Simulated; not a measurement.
# KBr (Fm-3m):H_i (bond centre, by Br), thermodynamic levels from a 54-atom cell

Charge states of H_i (bond centre, by Br) in KBr (Fm-3m), set against the band edges. Model: a cell of 54 host atoms with 1 H put in.

Main program and level: unnamed code; place-levels on PBEsol runs: charge-transition levels and formation energies with image-charge correction and potential alignment at the atomic sites; PAW set soft_1.

Most raw output is cut from this account.

## Step 1: The starting structure

The cell holds 55 atoms: 27 K, 27 Br and 1 H. Cell: a = 13.895 Å, b = 13.895 Å, c = 13.895 Å, α = 60.0°, β = 60.0°, γ = 60.0°. It derives from KBr (space group Fm-3m). Nearest the centre at fractional (0.419, 0.581, 0.581): H55 at 0.00 Å, Br28 at 1.59 Å, K35 at 1.68 Å, K51 at 3.64 Å, K47 at 3.64 Å, K29 at 3.64 Å, K33 at 3.64 Å, Br16 at 3.68 Å.

The host's dielectric constants go in as inputs: 2.62 for the electrons alone, 5.31 with the ions, from a response run on this crystal (DFPT, PBEsol) at that run's own cell.

The cell's shortest repeat is 13.9 Å.

## Step 2: Charge states

A transition level is the Fermi level at which two charge states cost the same, so each charge needs its own total energy, at its own relaxed structure.

Random displacements of about 0.05 Å break the site symmetry at the start, so that the relaxation can reach a distorted minimum if there is one. Forces are taken at one point at (¼, ¼, ¼). The cell holds 1 electron more than the neutral one, with a uniform background that keeps it neutral on the whole.

The sampling was tested on the host first: at the k-points planned (1x1x1 shifted 0.25 0.25 0.25) its energy lies 0.002 eV an atom from the dense-mesh value, under the bound of 0.02 eV set for this test; that bounds the host's error, not the defect's.

One state's input; the others differ in charge, spin, start and seed, and in occupations where the table says so.

Contents of qm1.relax/input.yaml:

```yaml
crystal:
  lattice:
    - [0.0, 9.82489774, 9.82489774]
    - [9.82489774, 0.0, 9.82489774]
    - [9.82489774, 9.82489774, 0.0]
  atoms:
    - { symbol: K, position: [0.0, 0.0, 0.0] }
    - { symbol: Br, position: [0.16666667, 0.16666667, 0.16666667] }
[... 7 atom lines left out ...]
    - { symbol: Br, position: [0.16666667, 0.5, 0.5] }
[... 1 atom line left out ...]
    - { symbol: Br, position: [0.16666667, 0.5, 0.83333333] }
[... 3 atom lines left out ...]
    - { symbol: Br, position: [0.16666667, 0.83333333, 0.5] }
    - { symbol: K, position: [0.0, 0.66666667, 0.66666667] }
[... 3 atom lines left out ...]
    - { symbol: K, position: [0.33333333, 0.0, 0.33333333] }
[... 2 atom lines left out ...]
    - { symbol: Br, position: [0.5, 0.16666667, 0.83333333] }
    - { symbol: K, position: [0.33333333, 0.33333333, 0.0] }
[... 2 atom lines left out ...]
    - { symbol: Br, position: [0.5, 0.5, 0.5] }
    - { symbol: K, position: [0.33333333, 0.33333333, 0.66666667] }
    - { symbol: Br, position: [0.5, 0.5, 0.83333333] }
[... 1 atom line left out ...]
    - { symbol: Br, position: [0.5, 0.83333333, 0.16666667] }
    - { symbol: K, position: [0.33333333, 0.66666667, 0.33333333] }
    - { symbol: Br, position: [0.5, 0.83333333, 0.5] }
    - { symbol: K, position: [0.33333333, 0.66666667, 0.66666667] }
[... 9 atom lines left out ...]
    - { symbol: K, position: [0.66666667, 0.33333333, 0.33333333] }
    - { symbol: Br, position: [0.83333333, 0.5, 0.5] }
    - { symbol: K, position: [0.66666667, 0.33333333, 0.66666667] }
[... 3 atom lines left out ...]
    - { symbol: K, position: [0.66666667, 0.66666667, 0.33333333] }
[... 1 atom line left out ...]
    - { symbol: K, position: [0.66666667, 0.66666667, 0.66666667] }
[... 1 atom line left out ...]
    - { symbol: H, position: [0.419058, 0.580942, 0.580942] }
  host:
    repeats: [3, 3, 3]
    atoms:
      - { symbol: K, position: [0.0, 0.0, 0.0] }
      - { symbol: Br, position: [0.5, 0.5, 0.5] }
total_charge: -1
basis:
  ecutwfc: 420
  xc_grid: 2
hamiltonian:
  xc: pbesol
  pseudopotentials: { kind: paw, paw: { folder: soft_1 }, xc_functional: pbe }
kpoints:
  mp_grid: { grid: [1, 1, 1], shift: [0.25, 0.25, 0.25] }
scf:
  occupations: { method: fixed }
  max_iter: 100
output:
  forces: true
  charged_corrections:
    epsilon: 2.62
    static_epsilon: 5.31
    defect_position: [0.419058, 0.580942, 0.580942]
relax:
  f_tol: 0.02
  max_steps: 80
  random_displacement: { amplitude: 0.05, seed: 310 }
checkpoint:
  write: "../qm1.relax.run"
  compress: false
  write_wavefunctions: true
  write_every: 100000
```

Command:

```bash
dft run input.yaml --threads 8 --pin off --max-ram 15073MiB --backend cpu --events-out ev --progress --plain --runs-dir out
```

The relaxed structure is kept and the sampling changed to a 2×2×2 shifted mesh.

The run of this state that the levels use, under PBEsol:

Contents of qm1.point/input.yaml:

```yaml
crystal:
  checkpoint: "../qm1.relax.run"
  host: checkpoint
total_charge: -1
basis:
  ecutwfc: 420
  xc_grid: 2
hamiltonian:
  xc: pbesol
  pseudopotentials: { kind: paw, paw: { folder: soft_1 }, xc_functional: pbe }
kpoints:
  mp_grid: { grid: [2, 2, 2], shift: [0.5, 0.5, 0.5] }
scf:
  occupations: { method: fermi_dirac, width: 0.01 }
  max_iter: 100
output:
  forces: true
  eigenvalues: true
  charged_corrections:
    epsilon: 2.62
    static_epsilon: 5.31
    defect_position: [0.419058, 0.580942, 0.580942]
  eigenstates: { localisation: true }
  populations: true
  band_densities: [{ bands: [v1, v1] }, { bands: [c1, c1] }]
  write_density: true
  write_potential: true
  volumetric_format: npy
checkpoint:
  read: "../qm1.relax.run"
  write: "../qm1.point.run"
  compress: false
  write_wavefunctions: false
  write_every: 100000
```

Relaxations under PBEsol at one point at (¼, ¼, ¼); times on 8 threads of Arm Neoverse V2, shared host:

| charge | moment (μB) | occupations | outcome | steps | largest displacement against the far atoms (Å) | time |
| --- | --- | --- | --- | --- | --- | --- |
| −1 | 0 | fixed | converged | 18 | 2.32 | 2.4 min |
| 0 | 1 | fixed | converged | 19 | 2.33 | 5.8 min |
| +1 | 0 | fixed | converged | 16 | 1.63 | 2 min |

Single points under PBEsol at a 2×2×2 shifted mesh; times on 8 threads of Arm Neoverse V2, shared host:

| charge | moment (μB) | occupations | outcome | time |
| --- | --- | --- | --- | --- |
| −1 | 0 | fermi-dirac | converged | 71 s |
| 0 | 1 | fermi-dirac | converged | 2.3 min |
| +1 | 0 | fermi-dirac | converged | 62 s |

Distances (Å) from H55 to the nearest atoms after relaxation with PBEsol:

| charge | moment (μB) | 1. | 2. | 3. | 4. | 5. | 6. |
| --- | --- | --- | --- | --- | --- | --- | --- |
| −1 | 0 | K 2.51 | K 2.51 | K 2.51 | K 2.51 | Br 3.20 | Br 3.20 |
| 0 | 1 | K 2.82 | K 2.83 | K 2.83 | K 2.83 | Br 2.86 | Br 2.86 |
| +1 | 0 | Br 1.72 | Br 1.72 | K 2.78 | K 2.78 | Br 4.00 | Br 4.00 |

## Step 3: Placing the levels, PBEsol

A charged cell interacts with its images and the background, and its potential has another zero than the host's. place-levels removes the first by a point-charge model, screened by the static dielectric constant since the ions have relaxed around the charge, and the second by comparing potentials at atoms far from the defect.

The host is a run of the defect-free crystal in the same cutoffs, grids and k-points, so that basis and sampling errors cancel in part in the differences. The host is run in a cell of 2 atoms on a matching mesh. Its band edges are searched through the zone by a band path, so the gap is smaller than, or equal to, that on the mesh. Chemical potentials are energies per atom of H (H2 molecule), run with the same functional and cutoff.

Contents of levels.point.yaml:

```yaml
host:
  run: host.point.run
states: [qm1.point.run, q0_M1.point.run, qp1.point.run]
geometry_from:
  qm1.point.run: qm1.relax.run
  q0_M1.point.run: q0_M1.relax.run
  qp1.point.run: qp1.relax.run
chemical_potentials:
  H:
    energy: -15.609228
    dataset: "<sha256 of the dataset>"
epsilon: 2.62
static_epsilon: 5.31
vertical:
  - { from: qm1.point.run, to: qm1.point_neutral.run }
  - { from: qp1.point.run, to: qp1.point_neutral.run }
```

Command:

```bash
dft place-levels levels.point.yaml -- --threads 8 --pin off --max-ram 15073MiB
```

Run time: 0.26 s. Hardware: 8 threads of Arm Neoverse V2, shared host.

Levels between the charges placed, in eV above the valence top:

|  | gap (eV) | (+1/0) | (0/−1) |
| --- | --- | --- | --- |
| PBEsol | 4.34 | 2.83 | 2.77 |

Corrections by state:

| charge | moment (μB) | image terms and alignment (eV) | band filling (eV) | ε used | over the lowest of its charge, as the program ranks them, band filling apart (eV) |
| --- | --- | --- | --- | --- | --- |
| +1 | 0.0 | 0.319 | - | 5.31 | 0.000 |
| 0 | 1.0 | 0.000 | - | - | 0.000 |
| −1 | 0.0 | 0.283 | - | 5.31 | 0.000 |

The charged structures listed were also run neutral, and place-levels reads from each pair, by the potential or the spins, how wide the charge is by which they differ; that can be the carrier of either run.

| charge | rms radius (Å) | spread where it is widest against the cell (Å) | wide from (Å) | reading |
| --- | --- | --- | --- | --- |
| +1 | 5.0 | 4.16 | 1.96 | wide |
| −1 | 1.7 | 0.96 | 1.96 | narrow |

The neutral runs of these pairs need not share the spin of the lowest neutral state, and very wide values only mean spread over the cell.

From the program's caveats on the states, each cut to its opening words:

- charge +1: it parts from the run at its places by a charge that spreads by about 4.2 Å along one vector (2 Å or more is wide), by its potential at epsilon 2.62, taken for [...]
- charge +1, 0 (1 μB), −1: its alignment with the host at atomic sites is doubtful: the cell is too small to show whether the defect's potential has decayed: take a larger one
- charge +1: the far atoms show a dipole or second moment of the defect's charge, for which the correction takes or leaves out 0.126 eV: further moments aren't read, and [...]
- charge 0 (1 μB): flagged: stability check not made
- charge −1: its displacements don't fall off away from the defect: farther atoms stand 0.037 Å off the host's places

The host's formation energy from the elements is -1.741 eV per atom; it sets how far the chemical potentials can move.

Limit set by the element alone; other compounds of these elements are not counted. Chemical potentials from the elements' reference states: Br 0.00 eV, K -3.48 eV, H 0.00 eV. Formation energies (Br-rich), with the Fermi level at the valence top and at the conduction bottom (gap 4.34 eV):

| charge | at valence top (eV) | at conduction bottom (eV) | correction included (eV) |
| --- | --- | --- | --- |
| +1 | -0.66 | 3.68 | 0.32 |
| 0 | 2.17 | 2.17 | 0.00 |
| −1 | 4.94 | 0.61 | 0.28 |

(Fermi level (eV), lowest formation energy (eV)): (0.00, -0.66), (0.39, -0.27), (0.79, 0.13), (1.18, 0.52), (1.58, 0.92), (1.97, 1.31), (2.37, 1.71), (2.76, 2.10), (3.16, 1.79), (3.55, 1.39), (3.94, 1.00), (4.34, 0.61)

Limit set by the element alone; other compounds of these elements are not counted. Chemical potentials from the elements' reference states: K 0.00 eV, Br -3.48 eV, H 0.00 eV. Formation energies (K-rich), with the Fermi level at the valence top and at the conduction bottom (gap 4.34 eV):

| charge | at valence top (eV) | at conduction bottom (eV) | correction included (eV) |
| --- | --- | --- | --- |
| +1 | -0.66 | 3.68 | 0.32 |
| 0 | 2.17 | 2.17 | 0.00 |
| −1 | 4.94 | 0.61 | 0.28 |

| Fermi level (eV) | lowest formation energy (eV) |
| --- | --- |
| 0.00 | -0.66 |
| 0.39 | -0.27 |
| 0.79 | 0.13 |
| 1.18 | 0.52 |
| 1.58 | 0.92 |
| 1.97 | 1.31 |
| 2.37 | 1.71 |
| 2.76 | 2.10 |
| 3.16 | 1.79 |
| 3.55 | 1.39 |
| 3.94 | 1.00 |
| 4.34 | 0.61 |

## Step 4: The same at the relaxations' own k-points

The relaxations' own energies give the levels at their sampling, for comparison.

Contents of levels.relax_mesh.yaml:

```yaml
host:
  run: host.relax.run
states: [qm1.relax.run, q0_M1.relax.run, qp1.relax.run]
chemical_potentials:
  H:
    energy: -15.609228
    dataset: "<sha256 of the dataset>"
```

Command:

```bash
dft place-levels levels.relax_mesh.yaml -- --threads 8 --pin off --max-ram 15073MiB
```

It took 0.08 s on 8 threads.

Levels between neighbouring charges, in eV above the valence top:

|  | gap (eV) | (+1/0) | (0/−1) |
| --- | --- | --- | --- |
| one point at (¼, ¼, ¼) | 4.34 | 2.83 | 2.75 |
| a 2×2×2 shifted mesh | 4.34 | 2.83 | 2.77 |

Going from one point at (¼, ¼, ¼) to a 2×2×2 shifted mesh moves the levels that carry no band-filling term by up to 0.02 eV and formation energies against the elements by up to 0.02 eV.

## Step 5: A changed set-up

A choice is tested by changing it alone.

levels.try0.yaml is levels.point.yaml with these lines changed:

```diff
-epsilon: 2.62
-static_epsilon: 5.31
+epsilon: 3.48
+static_epsilon: 7.06
```

Command:

```bash
dft place-levels levels.try0.yaml -- --threads 8 --pin off --max-ram 15073MiB
```

Elapsed: 0.25 s, on 8 threads of Arm Neoverse V2, shared host.

The change: dielectric constants a third too high.

Levels in eV above the valence top; the changed ones are not the defect's:

|  | gap (eV) | (+1/0) | (0/−1) |
| --- | --- | --- | --- |
| changed | 4.34 | 2.88 | 2.72 |
| as set up | 4.34 | 2.83 | 2.77 |

The largest shift is 0.05 eV.

## Step 6: Outcome

```
gap of the host                                                          : 4.34 eV (PBEsol)
level (plus 1/0)                                                         : 2.83 eV above the valence top, not a change between lowest states
level (0/minus 1)                                                        : 2.77 eV above the valence top, not a change between lowest states
level (plus 1/minus 1)                                                   : 2.80 eV above the valence top
lowest of the charges placed, just above the valence top (0.02 eV)       : +1
lowest of the charges placed, just below the conduction bottom (0.02 eV) : −1
lowest formation energy at mid-gap of the charges run, Br-rich           : 1.51 eV
lowest formation energy at mid-gap of the charges run, K-rich            : 1.51 eV
```

What this shows: Of the charges placed (−1, 0 and +1), the lowest changes at 2.80 eV (+1/−1) above the valence top, in a gap of 4.34 eV. (+1/−1) passes over charge 0, which lies 0.03 eV above the two there; a lower structure or spin state of it, if missed, would change that. Charges above +1 and below −1 were not placed, so these runs say nothing of levels that involve them. States placed: +1 at 0 μB; 0 at 1 μB; −1 at 0 μB. Other spin states or structures, where not listed, weren't placed. At charge −1, 0 and +1 the atom put in ends up to 2.3 Å from its starting place, so the name tells the start alone and the levels can join different sites. H is taken at its element; compounds, which aren't counted here, bound the chemical potentials and would shift these formation energies. Going from one point at (¼, ¼, ¼) to a 2×2×2 shifted mesh moves the levels that carry no band-filling term by up to 0.02 eV and formation energies against the elements by up to 0.02 eV. The program doubts the alignment of potentials for at least one state, a sign that the cell is small. Keep in mind: PBEsol makes the gap too small and tends to spread out bound carriers.

[Logs are printed without paths, hosts, clocks, repeated set-up lines and the standing remarks that a program may print on its own settings, such as how far it seeks lower states.]

[Hosts, paths, dates, database ids (printed as entryN), source tags and the programs' standing remarks are cut or masked in the printed files.]

[Where a table of states has a column of steps, it counts the stored structures, which are thinned; the runs took as many ionic steps or more.]

[A defect's name tells the site on which it was built; relaxed atoms can leave that site.]

[For some hosts the program warned that the k-mesh of the response run may be too coarse for force constants and the static dielectric constant; such warnings are not shown here.]
